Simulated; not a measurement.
# RbFe2As2: which magnetic order is lowest

A self-consistent run ends on one state, which hangs on the start. Several orders of RbFe2As2 are therefore started and their energies compared.

Method: PBEsol; plane-wave spin-polarised DFT, collinear, default PAW files, self-consistent single point.

### 1. Set-up

It takes space group I4/mmm (No. 139, tetragonal). The conventional cell has a = 3.638 Å, b = 3.638 Å, c = 15.423 Å, α = 90.00°, β = 90.00°, γ = 90.00°. Rb has 8 As at 3.46 Å and 4 Rb at 3.64 Å nearest. Fe has 4 As at 2.38 Å and 4 Fe at 2.57 Å nearest. As has 4 Fe at 2.38 Å and 4 Rb at 3.46 Å nearest. Farther neighbours are not listed.

### 2. Run 1 (ferro ++)

The density is converged from the given moments; the state reached depends on that start.

All moments start parallel, the simplest order.

File input.yaml:

```yaml
crystal:
  lattice:
    - [-1.81905672, 1.81905672, 7.71132188]
    - [1.81905672, -1.81905672, 7.71132188]
    - [1.81905672, 1.81905672, -7.71132188]
  atoms:
    - { symbol: Rb, position: [0.0, 0.0, 0.0] }
    - { symbol: Fe, position: [0.75, 0.25, 0.5], spin: 2.8 }
    - { symbol: Fe, position: [0.25, 0.75, 0.5], spin: 2.8 }
    - { symbol: As, position: [0.34952521, 0.34952521, 0.0] }
    - { symbol: As, position: [0.65047479, 0.65047479, 0.0] }
magnetization:
  spin_polarized: true
kpoints:
  mp_grid: { grid: [18, 18, 18] }
hamiltonian:
  xc: pbesol
scf:
  occupations: { method: fermi_dirac, width: 0.1 }
  lower_state_search: "off"
checkpoint:
  write: ground.run
  compress: false
  write_wavefunctions: false
  write_every: 100000
```

Command:

```sh
> dft run input.yaml --threads 4 --pin off --max-ram 8192MiB --backend cpu --events-out ev --progress --plain --runs-dir out
```

The runs that follow: order 2, typed as antiferro +−; start 3: antiferro q=(0,0,1/2) +−+−; start 4: antiferro q=(0,1/2,0) +−+−; energies of the orders; against a Heisenberg model. Settings of the main run: cutoff 420 eV, 18×18×18 k-mesh, Fermi-Dirac occupations, smearing width 0.1 eV, search for lower states off, start orbitals atoms, PAW set soft 2.

In doubt: couplings from runs with rigid moments are approximate, which bears on exchange couplings and what follows from them.

**Question.** What will these runs give for the largest site moment in that state and net moment a cell in that state?

The site moments add up to 2.24 μB, near the cell's 2.15 μB; the space between the atoms is polarised against them. Symmetry leaves 3 kinds of site among the 5 atoms, and equivalent atoms carry values of equal size. Of the runs that finished, the ferromagnetic state from the start «ferro ++» lies lowest, with moments up to 1.20 μB, 24 meV a magnetic atom below the next, an antiferromagnetic state.

* lowest state found: ferromagnetic (started as ferro ++)
* largest site moment in that state: 1.20 μB
* net moment a cell in that state: 2.15 μB
* next state: antiferromagnetic, 24.5 meV a magnetic atom higher

A coupling run on the lowest state with moments reads a negative rotation (-0.96 meV a cell at q = (0.00, 0.00, 0.11) of its cell, a point of a coarse mesh), so another order, collinear or not, may lie lower; for orders in the ranking the self-consistent energies outweigh this reading. The couplings rank the orders as the self-consistent runs do; the largest miss is 20.0 meV, on an order at 24.5 meV. Not in the ranking, since the run did not finish: «antiferro q=(0,1/2,0) +−+−». These are free energies at a smearing of 0.1 eV; extrapolated to zero width the step to the next state is 30.7 meV a magnetic atom.

Wall times in the study that this comes from, which may hold more runs than are used here (PBEsol, spin-polarised, RbFe2As2), all on 4 threads of Arm Neoverse V2, shared host:

| run | atoms | k-mesh | cutoff | runs | wall time |
| --- | --- | --- | --- | --- | --- |
| SCF | 5 | 18×18×18 | 420 eV | 2 | 1.7 to 3.4 min each |
| SCF | 10 | 18×18×9 | 420 eV | 1 | 4.1 min |
| SCF (ended with an error) | 10 | 18×9×18 | – | 1 | 2.4 s |
| SCF, exchange couplings and bands, from a saved state | 5 | 18×18×18 | 420 eV | 1 | 17 min |

Each time is that of one step. Some steps read the files of earlier runs, which need not all be listed here.

[Logs and program files are shortened in this print: banners, set-up blocks, solver, clock and traceback lines can be left out without a mark of their own.]

[Logs are printed without paths, hosts, clocks, repeated set-up lines and the standing remarks that a program may print on its own settings, such as how far it seeks lower states.]

[Hosts, paths, dates, database ids (printed as entryN), source tags and the programs' standing remarks are cut or masked in the printed files.]

[Where a cell is said to come from a database of computed structures, the database is the Materials Project.]
